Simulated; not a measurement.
# BaTe: B_T against temperature, fitted and tested on a withheld row

The database entry behind the starting cell differs from later determinations by our own check (about 2.5 % short), so it need not match the best structure at ambient conditions.

System: BaTe, 1 Ba and 1 Te in the cell, space group Fm-3m. Cell as run: a = 4.994, b = 4.994, c = 4.994 Å, angles 60.0, 60.0, 60.0°, 2 atoms. From the study “Quasi-harmonic thermodynamics of BaTe (Fm-3m)”.

Method: DFT r2SCAN, scalar-relativistic, plane waves, PAW. Settings shared by all rows: cutoff 580 eV, 8×8×8 k-mesh, fixed occupations, 2×2×2 q-mesh. The program's warnings: thermal expansion settings.

Quasi-harmonic; a, b, c are the run's own cell vectors.

Computed values, one withheld:

```tsv
temperature (K)	B_T (GPa)
0	30.37
50	30.23
100	29.90
150	29.55
200	29.18
250	28.81
298.15	28.45
300	28.44
350	?
400	27.68
450	27.29
500	26.90
550	26.50
600	26.09
650	25.68
700	25.27
750	24.84
800	24.41
```

**Question.** Fit the rows given and predict the B_T at temperature = 350 K.

**Law.** Once most modes are excited, both the growth of the volume and the vibrations' own part of the curvature go almost in proportion to T, so B_T is close to a straight line. Only rows from 300 K up are used. In symbols, B_T = c0 + c1 τ, τ = T/100 K, with B_T in GPa.

**Fit.** Least squares on 10 rows: the means are 5.7 for τ and 26.31 for the value; the sums about the means are Sxx = 23.1 and Sxy = -18.645. So c1 = Sxy/Sxx = -0.80714 and c0 = 26.31 − c1 × 5.7 = 30.9107.

```tsv
temperature (K)	τ	computed	fit	computed − fit
300	3	28.44	28.489	-0.049
400	4	27.68	27.682	-0.002
450	4.5	27.29	27.279	0.011
500	5	26.90	26.875	0.025
550	5.5	26.50	26.471	0.029
600	6	26.09	26.068	0.022
650	6.5	25.68	25.664	0.016
700	7	25.27	25.261	0.009
750	7.5	24.84	24.857	-0.017
800	8	24.41	24.454	-0.044
```

The modulus falls by 0.807 GPa for each 100 K, 2.8 % of its value at 300 K.

**Prediction.** At temperature = 350 K, τ = 3.5, so the law predicts 28.086 GPa. The computed value is 28.06 GPa, 0.026 below the prediction (0.1 % of it). The row lies between fitted rows, so this is an interpolation. The miss is about equal to the rms residual of the fit, 0.026.

The run (DFPT phonons and thermal expansion, r2SCAN, BaTe, 2 atoms, k-mesh 8×8×8, cutoff 580 eV, q-mesh 2×2×2) took 22 min on 4 threads of Arm Neoverse V2, shared host.

[Logs are printed without paths, hosts, clocks, repeated set-up lines and the standing remarks that a program may print on its own settings, such as how far it seeks lower states.]

[Hosts, paths, dates, database ids (printed as entryN), source tags and the programs' standing remarks are cut or masked in the printed files.]

[A step with changed settings may run another functional than the one named; its input shows which.]

[Pressures of single members of a volume series are the stress at the run's cutoff; with an incomplete basis they can lie off −dE/dV of the same runs, and they are not shown converged.]
